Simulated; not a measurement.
## Bands by layer and vacuum level of monolayer T-HfS2

Wanted: the bands by layer, the work function or ionisation potential, and valence spectra of monolayer T-HfS2. Spin–orbit coupling is left out of the bands unless a step names it.

Main program and level: unnamed code; DFT, PBEsol, plane-wave PAW, default files, scalar-relativistic.

## 1. Starting point

The cell holds 3 atoms: 2 S and 1 Hf. Its edges and angles: a = 3.640 Å, b = 3.640 Å, c = 17.859 Å, α = 90.0°, β = 90.0°, γ = 120.0°. It derives from HfS2. How the cell was made: sheets cut from a layered crystal; 1 sheet; fields of 0 to 0.4 V/Å follow. Regions: L1, 1 atom (1 S); L2, 1 atom (1 Hf); L3, 1 atom (1 S). Vacuum lies along c.

## 2. Relaxing the atoms

The cut or typed positions aren't at rest, and spectra shift with geometry, so the relaxation comes first. A dispersion term is on.

Contents of input.yaml:

```yaml
crystal:
  lattice:
    - [3.63966418, 0.0, 0.0]
    - [-1.81983209, 3.152041641, 0.0]
    - [0.0, 0.0, 17.8588062143]
  atoms:
    - { symbol: S, position: [0.333333333, 0.666666667, 0.580039119] }
    - { symbol: Hf, position: [0.0, 0.0, 0.5] }
    - { symbol: S, position: [0.666666667, 0.333333333, 0.419960881] }
kpoints:
  mp_grid: { grid: [6, 6, 1] }
scf:
  occupations: { method: fermi_dirac, width: 0.02 }
  n_extra_bands: 8
hamiltonian:
  xc: pbesol
  pseudopotentials: { kind: paw }
  dispersion: d3bj
output:
  forces: true
  write_potential: true
  volumetric_format: []
relax:
  f_tol: 0.03
  max_steps: 45
```

Run with:

```bash
> dft run input.yaml --threads 4 --pin off --max-ram 11264MiB --backend cpu --events-out ev --progress --plain --runs-dir out
```

Numbers of over 12 decimals in the logs are rounded to 6 here.

Log:

```text
scf.n_extra_bands = 8 over 19 filled bands (N_el = 38.0): the run solves 27 bands
Engine: dft, aarch64-unknown-linux-gnu
Pseudopotentials: kind: paw
Pseudopotential: S, paw, valence charge 6, recommended cutoff 420 eV (normal), S.paw
Pseudopotential: Hf, paw, valence charge 26, recommended cutoff 420 eV (normal), Hf.paw
Functional definition: PBEsol
  exchange = pbesol_x
  correlation = pbesol_c
Crystal: 3 atoms, lattice volume = 204.883 Å³
Basis set: ecut = 420 eV, 3923 PW (Γ), exchange–correlation on 50×50×240 points (8 copies of the dense FFT grid, shifted against one another)
Bands: 27, of which v1, the nominal top of the filled ones, is band 19 counted from 1 (18 counted from 0)
Symmetry: 12 space group operations
Space group: P-3m1 (ITA 164), of the structure as read, at distance tolerance 5.9e-5 Å
k-points: 7 of 36
Non-local potential: S, projectors of the file, l = 0: 2, l = 1: 2, l = 2: 2
Non-local potential: Hf, projectors of the file, l = 0: 3, l = 1: 2, l = 2: 2, l = 3: 3
PAW form: soft (Blöchl's): semilocal exchange-correlation on the pseudo side does not see the compensation charge
PAW frozen core: S, regenerated for the run's functional, and the local potential with it (the file was generated under x = pbe(κ = 0.804, μ = 0.219515), c = pbe(β = 0.066725))
PAW frozen core: Hf, regenerated for the run's functional, and the local potential with it (the file was generated under x = pbe(κ = 0.804, μ = 0.219515), c = pbe(β = 0.066725))
PAW one-centre angular grid: S, 110 points (default); XC on 64 Gauss nodes
PAW one-centre angular grid: Hf, 590 points (default); XC on 64 Gauss nodes
Initial density: superposition of atomic densities (neutral atoms: chi_scale 0, normalization atom), corrected by the library's trained network
Initial wavefunctions: pseudopotential atomic-orbital guess
Functional: x = pbesol(κ = 0.804, μ = 0.123457), c = pbesol(β = 0.046)
SCF iter   1: F=—  HF=-17373.079284 eV  |F-HF|=—  |Δ(HF+E_count)|=         —  Δρ=3.11e-3  dr2=3.77e-2  ethr=1.77e-3  ⟨swp⟩=8.4  Hψ=970  notcnv=0
preconditioner: auto → Resta (q_TF=auto, 2.060 Å⁻¹)  ε∞=2.1  [insulator: Δε(μ)=1.138 eV  Ē_g=13.379 eV  σ=0.020 eV  W_gap=1.00  n_scr=28 (ndim 8)  ℏωp=14.2 eV  f_vac=0.661  D(μ)=0.00/eV (n_scr^D=0)  ε∞_Penn≈2.1  vacuum switching on, ρ_ref=1.3e-2 e/Å³]
SCF iter   2: F=—  HF=-17373.071039 eV  |F-HF|=—  |Δ(HF+E_count)|=   8.24e-3  Δρ=8.98e-4  dr2=3.47e-3  ethr=9.93e-5  ⟨swp⟩=3.0  Hψ=395  notcnv=0  defer=22
SCF iter   3: F=—  HF=-17373.070693 eV  |F-HF|=—  |Δ(HF+E_count)|=   3.46e-4  Δρ=5.04e-4  dr2=4.07e-4  ethr=9.12e-6  ⟨swp⟩=2.0  Hψ=294  notcnv=0  defer=22
SCF iter   4: F=—  HF=-17373.070954 eV  |F-HF|=—  |Δ(HF+E_count)|=   2.61e-4  Δρ=2.02e-4  dr2=5.78e-5  ethr=1.07e-6  ⟨swp⟩=2.1  Hψ=298  notcnv=0  defer=22
SCF iter   5: F=—  HF=-17373.071058 eV  |F-HF|=—  |Δ(HF+E_count)|=   1.05e-4  Δρ=4.74e-5  dr2=3.56e-6  ethr=5.92e-8  ⟨swp⟩=9.9  Hψ=1637  notcnv=0
SCF iter   6: F=-17373.071062 eV  HF=-17373.071061 eV  |F-HF|=4.88e-7  |Δ(HF+E_count)|=   3.04e-6  Δρ=1.17e-5  dr2=1.83e-7  ethr=9.37e-9  ⟨swp⟩=9.6  Hψ=1471  notcnv=0
SCF 1 converged in 6 iterations: F = -17373.071062 eV  dr2 = 1.83e-7
  greatest PAW one-centre occupation: 0.998 electrons in one spin orbital (limit 2), on the Hf atom at site 1 (counted from 0), in its partial waves of l = 3
relax step   1: F+E_penalty+E_count = -17373.07106196 eV  Δ(F+E_penalty+E_count) = +0.000e0 eV  max|allowed force component| = 8.286e-2 eV/Å  Δτ_max = 0.0000 Å  (6 SCF iters, dr2 threshold 2.25e-5 eV, accepted)
Initial density: handed on by an earlier stage of this run
Initial wavefunctions: those handed on with the density
iter 1 solved again at ethr=4.40e-6 eV; its pass at ethr=3.10e-3 eV (dr2=1.67e-3 eV) is discarded
SCF iter   1: F=—  HF=-17373.071405 eV  |F-HF|=—  |Δ(HF+E_count)|=         —  Δρ=4.90e-4  dr2=1.78e-3  ethr=4.40e-6  ⟨swp⟩=2.0  Hψ=625  notcnv=0  defer=21
preconditioner: auto → Resta (q_TF=auto, 2.060 Å⁻¹)  ε∞=2.1  [insulator: Δε(μ)=1.266 eV  Ē_g=13.427 eV  σ=0.020 eV  W_gap=1.00  n_scr=28 (ndim 8)  ℏωp=14.2 eV  f_vac=0.662  D(μ)=0.00/eV (n_scr^D=0)  ε∞_Penn≈2.1  vacuum switching on, ρ_ref=1.3e-2 e/Å³]
SCF iter   2: F=—  HF=-17373.071054 eV  |F-HF|=—  |Δ(HF+E_count)|=   3.51e-4  Δρ=2.22e-4  dr2=2.04e-4  ethr=4.40e-6  ⟨swp⟩=2.0  Hψ=244  notcnv=0  defer=21
SCF iter   3: F=—  HF=-17373.071001 eV  |F-HF|=—  |Δ(HF+E_count)|=   5.34e-5  Δρ=9.51e-5  dr2=2.13e-5  ethr=5.37e-7  ⟨swp⟩=2.0  Hψ=271  notcnv=0  defer=21
SCF iter   4: F=—  HF=-17373.070977 eV  |F-HF|=—  |Δ(HF+E_count)|=   2.35e-5  Δρ=3.44e-5  dr2=2.31e-6  ethr=5.61e-8  ⟨swp⟩=2.0  Hψ=265  notcnv=0  defer=21
SCF iter   5: F=—  HF=-17373.070976 eV  |F-HF|=—  |Δ(HF+E_count)|=   7.64e-7  Δρ=9.53e-6  dr2=1.92e-7  ethr=6.09e-9  ⟨swp⟩=2.3  Hψ=301  notcnv=0  defer=21
SCF iter   6: F=-17373.070977 eV  HF=-17373.070977 eV  |F-HF|=5.50e-9  |Δ(HF+E_count)|=   3.25e-8  Δρ=2.09e-6  dr2=8.90e-9  ethr=2.63e-10  ⟨swp⟩=9.9  Hψ=1234  notcnv=0
SCF 2 converged in 6 iterations: F = -17373.070977 eV  dr2 = 8.90e-9
relax step   2: F+E_penalty+E_count = -17373.07097654 eV  Δ(F+E_penalty+E_count) = +8.543e-5 eV  max|allowed force component| = 8.910e-2 eV/Å  Δτ_max = 0.0146 Å  (6 SCF iters, rejected (line search))
SCF iter   1: F=—  HF=-17373.071489 eV  |F-HF|=—  |Δ(HF+E_count)|=         —  Δρ=4.92e-4  dr2=1.83e-3  ethr=4.69e-5  ⟨swp⟩=3.3  Hψ=415  notcnv=0  defer=22
preconditioner: auto → Resta (q_TF=auto, 2.060 Å⁻¹)  ε∞=2.1  [insulator: Δε(μ)=1.245 eV  Ē_g=13.389 eV  σ=0.020 eV  W_gap=1.00  n_scr=28 (ndim 8)  ℏωp=14.2 eV  f_vac=0.660  D(μ)=0.00/eV (n_scr^D=0)  ε∞_Penn≈2.1  vacuum switching on, ρ_ref=1.3e-2 e/Å³]
SCF iter   2: F=—  HF=-17373.071143 eV  |F-HF|=—  |Δ(HF+E_count)|=   3.45e-4  Δρ=2.25e-4  dr2=2.23e-4  ethr=4.83e-6  ⟨swp⟩=2.1  Hψ=289  notcnv=0  defer=21
SCF iter   3: F=—  HF=-17373.071090 eV  |F-HF|=—  |Δ(HF+E_count)|=   5.37e-5  Δρ=9.59e-5  dr2=2.12e-5  ethr=5.87e-7  ⟨swp⟩=2.6  Hψ=277  notcnv=0  defer=21
SCF iter   4: F=—  HF=-17373.071063 eV  |F-HF|=—  |Δ(HF+E_count)|=   2.68e-5  Δρ=3.33e-5  dr2=2.17e-6  ethr=5.57e-8  ⟨swp⟩=2.1  Hψ=279  notcnv=0  defer=21
SCF iter   5: F=—  HF=-17373.071062 eV  |F-HF|=—  |Δ(HF+E_count)|=   7.81e-7  Δρ=9.58e-6  dr2=1.77e-7  ethr=5.72e-9  ⟨swp⟩=2.4  Hψ=329  notcnv=0  defer=21
SCF iter   6: F=-17373.071062 eV  HF=-17373.071062 eV  |F-HF|=5.15e-9  |Δ(HF+E_count)|=   2.97e-8  Δρ=2.26e-6  dr2=1.05e-8  ethr=2.63e-10  ⟨swp⟩=9.9  Hψ=1214  notcnv=0
SCF 3 converged in 6 iterations: F = -17373.071062 eV  dr2 = 1.05e-8
relax step   3: F+E_penalty+E_count = -17373.07106200 eV  Δ(F+E_penalty+E_count) = -3.497e-8 eV  max|allowed force component| = 8.289e-2 eV/Å  Δτ_max = 0.0000 Å  (6 SCF iters, accepted)
[...]
relax step   4: F+E_penalty+E_count = -17373.07097562 eV  Δ(F+E_penalty+E_count) = +8.638e-5 eV  max|allowed force component| = 8.916e-2 eV/Å  Δτ_max = 0.0146 Å  (6 SCF iters, rejected (line search))
SCF iter   1: F=—  HF=-17373.071787 eV  |F-HF|=—  |Δ(HF+E_count)|=         —  Δρ=2.51e-4  dr2=4.75e-4  ethr=1.21e-5  ⟨swp⟩=3.0  Hψ=409  notcnv=0  defer=22
preconditioner: auto → Resta (q_TF=auto, 2.060 Å⁻¹)  ε∞=2.1  [insulator: Δε(μ)=1.260 eV  Ē_g=13.402 eV  σ=0.020 eV  W_gap=1.00  n_scr=28 (ndim 8)  ℏωp=14.2 eV  f_vac=0.661  D(μ)=0.00/eV (n_scr^D=0)  ε∞_Penn≈2.1  vacuum switching on, ρ_ref=1.3e-2 e/Å³]
SCF iter   2: F=—  HF=-17373.071698 eV  |F-HF|=—  |Δ(HF+E_count)|=   8.85e-5  Δρ=1.14e-4  dr2=5.56e-5  ethr=1.25e-6  ⟨swp⟩=2.1  Hψ=277  notcnv=0  defer=22
SCF iter   3: F=—  HF=-17373.071648 eV  |F-HF|=—  |Δ(HF+E_count)|=   4.97e-5  Δρ=4.87e-5  dr2=5.49e-6  ethr=1.46e-7  ⟨swp⟩=2.4  Hψ=269  notcnv=0  defer=22
SCF iter   4: F=—  HF=-17373.071647 eV  |F-HF|=—  |Δ(HF+E_count)|=   1.33e-6  Δρ=1.69e-5  dr2=5.51e-7  ethr=1.44e-8  ⟨swp⟩=2.1  Hψ=279  notcnv=0  defer=22
SCF iter   5: F=-17373.071647 eV  HF=-17373.071647 eV  |F-HF|=3.94e-9  |Δ(HF+E_count)|=   2.00e-7  Δρ=4.86e-6  dr2=4.56e-8  ethr=2.63e-10  ⟨swp⟩=10.1  Hψ=1341  notcnv=0
SCF 5 converged in 5 iterations: F = -17373.071647 eV  dr2 = 4.56e-8
relax step   5: F+E_penalty+E_count = -17373.07164694 eV  Δ(F+E_penalty+E_count) = -5.849e-4 eV  max|allowed force component| = 7.774e-4 eV/Å  Δτ_max = 0.0071 Å  (5 SCF iters, accepted)
NSCF: frozen V_eff on 7 k-points
the band table was solved once a step of the walk had ended and its energy, with any forces and stress, was formed, with the checks that follow a solve (1284 applications of the Hamiltonian). They found nothing against the state; the energy, forces and stress were not computed again (output.eigenvalues in the input reference)
SCF converged after 5 iterations
Free energy (F): -17373.071647 eV
Harris-Foulkes:  -17373.071647 eV  (|F-HF|=3.94e-9)
Internal energy: -17373.071647 eV  (E = F + TS)
E sigma→0 (E₀):  -17373.071647 eV
Fermi energy:    -0.784529 eV
--- Per-component energies (eV) ---
  E_band       = -600.663922
  E_kinetic    = 634.067759
  E_local      = -28937.854708  (includes V_loc(G=0)·N_el)
  E_nonlocal   = -1180.924518
  E_hartree    = 13955.916076
  E_xc         = -489.253484
  E_vxc        = -439.722396  (∫ρ·V_xc dr)
  E_paw        = -7974.731542  (= ΣΔE_a)
  E_vpaw       = 1411.952775  (= ΣTr[D̂ρ^β])
  E_aug_tail   = 0.000002  (compensation charges beyond the density's cutoff)
  E_ewald      = 6618.886685
  E_disp       = -0.552907  (pairwise vdW)
  E_core_change = 1.374990  (= ΣΔE_core)
  E_smearing   = -0.000000  (= −TS)
  E_closure    = 0.000000  (closes the sum)
  Σ components = -17373.071647   (vs F -17373.071647, Δ=0.00e0)
--- Forces (eV/Å), atoms counted from 1 ---
  atom   1  S      0.00000000    -0.00000000     0.00077741
  atom   2  Hf    -0.00000000     0.00000000     0.00000000
  atom   3  S      0.00000000     0.00000000    -0.00077741
  max |Σ_I F_I| component: 1.58e-30 eV/Å
--- Band table (eV; the first three rows and the last of 7) ---
  k-point 0: bands = [... 15 lower, -4.1420, -2.2419, -1.4079, -1.4079, 0.5703, 0.5703, 1.4024, 3.9501, ... 4 higher]
  k-point 1: bands = [... 15 lower, -3.9829, -2.9428, -2.0149, -1.8360, 0.4700, 1.3685, 1.9394, 3.4960, ... 4 higher]
  k-point 2: bands = [... 15 lower, -3.9267, -3.8280, -2.4892, -2.2312, 0.0088, 2.2681, 2.5449, 4.3147, ... 4 higher]
  k-point 6: bands = [... 15 lower, -4.9020, -3.2449, -3.2449, -3.1760, 1.2576, 2.2185, 2.2185, 4.5263, ... 4 higher]
--- Relaxed structure (5 steps of the walk, 3 accepted, 0 SCFs on fresh bases) ---
  F+E_penalty+E_count = -17373.07164694 eV   max|allowed force component| = 7.774e-4 eV/Å
  atoms:
    - { symbol: S, position: [0.333333, 0.666667, 0.579640] }
    - { symbol: Hf, position: [0, 0, 0.5] }
    - { symbol: S, position: [0.666667, 0.333333, 0.420360] }
```

Run time: 3.4 s. Hardware: 4 threads of Arm Neoverse V1, shared host; peak memory 0.48 GiB; 11 s of CPU time.

Relaxation path:

| step | energy less that of the first step (eV) | largest force component (eV/Å) |
| --- | --- | --- |
| 1 | 0.0000 | 0.0829 |
| 2 | 0.0001 | 0.0891 |
| 3 | 0.0000 | 0.0829 |
| 4 | 0.0001 | 0.0892 |
| 5 | -0.0006 | 0.0008 |

Relaxation steps 2, 4 were tried and not accepted.

Forces are held to the 12 operations that the run works with; a distortion that breaks them can't arise in this run.

The relaxed structure:

```cif
data_structure
_symmetry_space_group_name_H-M 'P 1'
_symmetry_Int_Tables_number 1
_cell_length_a 3.6397
_cell_length_b 3.6397
_cell_length_c 17.8588
_cell_angle_alpha 90.000
_cell_angle_beta 90.000
_cell_angle_gamma 120.000
_cell_volume 204.88
loop_
_atom_site_label
_atom_site_type_symbol
_atom_site_fract_x
_atom_site_fract_y
_atom_site_fract_z
_atom_site_occupancy
S1 S 0.33333 0.66667 0.57964 1
Hf2 Hf 0.00000 0.00000 0.50000 1
S3 S 0.66667 0.33333 0.42036 1
```

A gap read on the k-mesh alone can miss the band edges.

Numbers from this step:

```yaml
free_energy: -17373.0716 eV
fermi_energy: -0.7845 eV
symmetry_operations: 12
gap_on_the_k_mesh: 1.255 eV
ionisation_potential_upper_face: 6.386 eV
upper_vacuum_level_less_the_lowest_empty_level_kohn_sham_affinity: 5.131 eV
ionisation_potential_lower_face: 6.386 eV
```

## 3. Layer-resolved bands, DOS and potential

The main run: bands along the zone's path, the projected DOS and the planar potential.

Contents of input.yaml:

```yaml
crystal:
  lattice:
    - [3.6396641799, 0.0, 0.0]
    - [-1.81983209, 3.1520416411, 0.0]
    - [0.0, 0.0, 17.8588062143]
  atoms:
    - { symbol: S, position: [0.3333333333, 0.6666666667, 0.579640392] }
    - { symbol: Hf, position: [0.0, 0.0, 0.5] }
    - { symbol: S, position: [0.6666666667, 0.3333333333, 0.420359608] }
kpoints:
  mp_grid: { grid: [12, 12, 1] }
scf:
  occupations: { method: fermi_dirac, width: 0.02 }
  n_extra_bands: 8
hamiltonian:
  xc: pbesol
  pseudopotentials: { kind: paw }
output:
  forces: true
  write_potential: true
  volumetric_format: []
  dos:
    projected: true
    de: 0.05
    e_range: [-30, 12]
    method: { smearing: { sigma: 0.12, scheme: gaussian } }
  eigenstates:
    kpoints:
      - [0.33333333, 0.33333333, 0.0]
      - [0.31666667, 0.31666667, 0.0]
      - [0.3, 0.3, 0.0]
      - [0.28333333, 0.28333333, 0.0]
      - [0.26666667, 0.26666667, 0.0]
      - [0.25, 0.25, 0.0]
      # [... 40 more points ...]
      - [0.36666667, 0.26666667, 0.0]
      - [0.35, 0.3, 0.0]
    e_range: [-8.0, 6.0]
    unfold:
      supercell_matrix: [[1, 0, 0], [0, 1, 0], [0, 0, 1]]
      layers:
        axis: 3
        edges: [0.196381, 0.44027, 0.466403, 0.533597, 0.55973, 0.803619]
```

Log:

```text
[...]
Crystal: 3 atoms, lattice volume = 204.883 Å³
Basis set: ecut = 420 eV, 3923 PW (Γ), exchange–correlation on 50×50×240 points (8 copies of the dense FFT grid, shifted against one another)
Bands: 27, of which v1, the nominal top of the filled ones, is band 19 counted from 1 (18 counted from 0)
Symmetry: 12 space group operations
[...]
k-points: 19 of 144
[...]
SCF iter   1: F=—  HF=-17372.539598 eV  |F-HF|=—  |Δ(HF+E_count)|=         —  Δρ=3.33e-3  dr2=4.34e-2  ethr=1.77e-3  ⟨swp⟩=8.5  Hψ=2728  notcnv=0  defer=2
[...]
SCF iter   8: F=-17372.530142 eV  HF=-17372.530142 eV  |F-HF|=3.17e-10  |Δ(HF+E_count)|=   8.93e-9  Δρ=2.58e-7  dr2=1.17e-10  ethr=1.17e-11  ⟨swp⟩=8.7  Hψ=3202  notcnv=0
SCF 1 converged in 8 iterations: F = -17372.530142 eV  dr2 = 1.17e-10
[...]
NSCF: frozen V_eff on 48 k-points
SCF converged after 8 iterations
an eigenvalue changed by more than its tolerance at an iteration that met the thresholds in force, so the SCF went on 1 time: the last check found none over its tolerance
Free energy (F): -17372.530142 eV
[...]
Internal energy: -17372.530142 eV  (E = F + TS)
E sigma→0 (E₀):  -17372.530142 eV
Fermi energy:    -0.787873 eV
[...]
--- Forces (eV/Å), atoms counted from 1 ---
  atom   1  S     -0.00000000     0.00000000     0.04376949
  atom   2  Hf    -0.00000000     0.00000000     0.00000000
  atom   3  S      0.00000000    -0.00000000    -0.04376949
  max |Σ_I F_I| component: 9.25e-18 eV/Å
--- Band table (eV; the first three rows and the last of 19) ---
  k-point 0: bands = [... 15 lower, -4.1434, -2.2453, -1.4125, -1.4125, 0.5743, 0.5743, 1.4067, 3.9490, ... 4 higher]
  k-point 1: bands = [... 15 lower, -4.0979, -2.0803, -1.9332, -1.6230, 0.6130, 0.8377, 1.5740, 3.8764, ... 4 higher]
  k-point 2: bands = [... 15 lower, -3.9845, -2.9454, -2.0181, -1.8395, 0.4732, 1.3714, 1.9427, 3.4969, ... 4 higher]
  k-point 18: bands = [... 15 lower, -4.9039, -3.2470, -3.2470, -3.1791, 1.2623, 2.2209, 2.2209, 4.5286, ... 4 higher]
```

The job ended after 5.5 s (4 threads; peak memory 0.54 GiB; 20 s of CPU time).

Numbers from this step:

```yaml
free_energy: -17372.5301 eV
fermi_energy: -0.7879 eV
gap_on_the_k_mesh: 1.262 eV
zero_of_energy: valence-band maximum
share_of_occupied_states_in_no_projected_shell: 0.0049 of the occupied states in the window
ionisation_potential_upper_face: 6.39 eV
upper_vacuum_level_less_the_lowest_empty_level_kohn_sham_affinity: 5.128 eV
ionisation_potential_lower_face: 6.39 eV
```

A(k,E), total over k along the path and E. Zero: valence-band maximum.

Ten even steps from '_' (0.01 eV⁻¹) to '@' (3.96 eV⁻¹), each cell a mean:
```
____..------==**++====::--::----------..____________________
________......__________________....__________..____________
::--------------..________________..--==**************==--::
++==--::________----..______..::--++==--..__________..--==++
------======--::....--------------..____________________::--
__......::--==++**##**++==++**--..__________________::--..__
____________________..::--::..::------::....____..--..______
______________________________________..::::----::__________
____________________________________________________________
______________......::**##**--....__________________________
________..------==##%%==--==####**++==--..__________________
__..::--::__..------..........--..::--==**##******==--::..__
@@%%==::::----::--..____________--..______........====**%%@@
..::==**##++==--::..............::****++********######==::..
__..----::--==----==**********++::::::--::::--==--::..--::__
##**======**####++::..______..::==**++----::......::----**##
--==------..____..--------------::..::--::____________::----
________________________________________..----::::----::____
______________________________________________....__________
____________________________________________________________
____________________________________________________________
____________________________________________________________
```
Columns: k along the path (Å⁻¹) from 0 to 2.72; rows upwards: E (eV) from -7.08 to 5.34.

A(k,E), top over k along the path and E. Zero: valence-band maximum.

Ten even steps from '0' (0.00 eV⁻¹) to '9' (1.26 eV⁻¹), each cell a mean:
```
001222344332323322200000000000
000000000000000010000000000000
110000110000000000121100011111
211100001210000222100000000112
111222210022222110000000000011
000011223322122100000000001100
000000000000110111111000121000
000000000000000000001122100000
000000000000000000000000000000
000000011127873111000000000000
000013334784348765431000000000
013320133311111312346777643210
984223323100000031000111144589
124664331100000125555665666421
013323332344444321222234321320
753335554200000134432211123357
333331001222222211122000000233
000000000000000000001222223100
000000000000000000000001100000
000000000000000000000000000000
000000000000000000000000000000
000000000000000000000000000000
```
Columns: k along the path (Å⁻¹) from 0 to 2.72; rows upwards: E (eV) from -7.08 to 5.34.

A(k,E), middle over k along the path and E. Zero: valence-band maximum.

Ten even steps from '0' (0.00 eV⁻¹) to '9' (1.97 eV⁻¹), each cell a mean:
```
001222244221002222200000000000
000011100000000010000111100000
345543320000000001247999998643
543200002200000124431000011345
333343211111111232000000000023
011123345665455300000000001210
000000000012321122211000121000
000000000000000000011111100000
000000000000000000000000000000
000000000000000000000000000000
000000001121111111110000000000
000100000000000000111222211000
332001100000000000000000011233
011222111000000012223333332110
001111111344444311111111100100
221223443100000134311000001122
111110001222222210111000000011
000000000000000000000111111000
000000000000000000000000000000
000000000000000000000000000000
000000000000000000000000000000
000000000000000000000000000000
```
Columns: k along the path (Å⁻¹) from 0 to 2.72; rows upwards: E (eV) from -7.08 to 5.34.

(Continued in part 2 of 4.)

[Logs are printed without paths, hosts, clocks, repeated set-up lines and the standing remarks that a program may print on its own settings, such as how far it seeks lower states.]

[Hosts, paths, dates, database ids (printed as entryN), source tags and the programs' standing remarks are cut or masked in the printed files.]

[Maps of the electrostatic potential energy from the program leave out the sawtooth potential of an applied field or a dipole correction, so their vacuum need not be flat; work functions include it.]
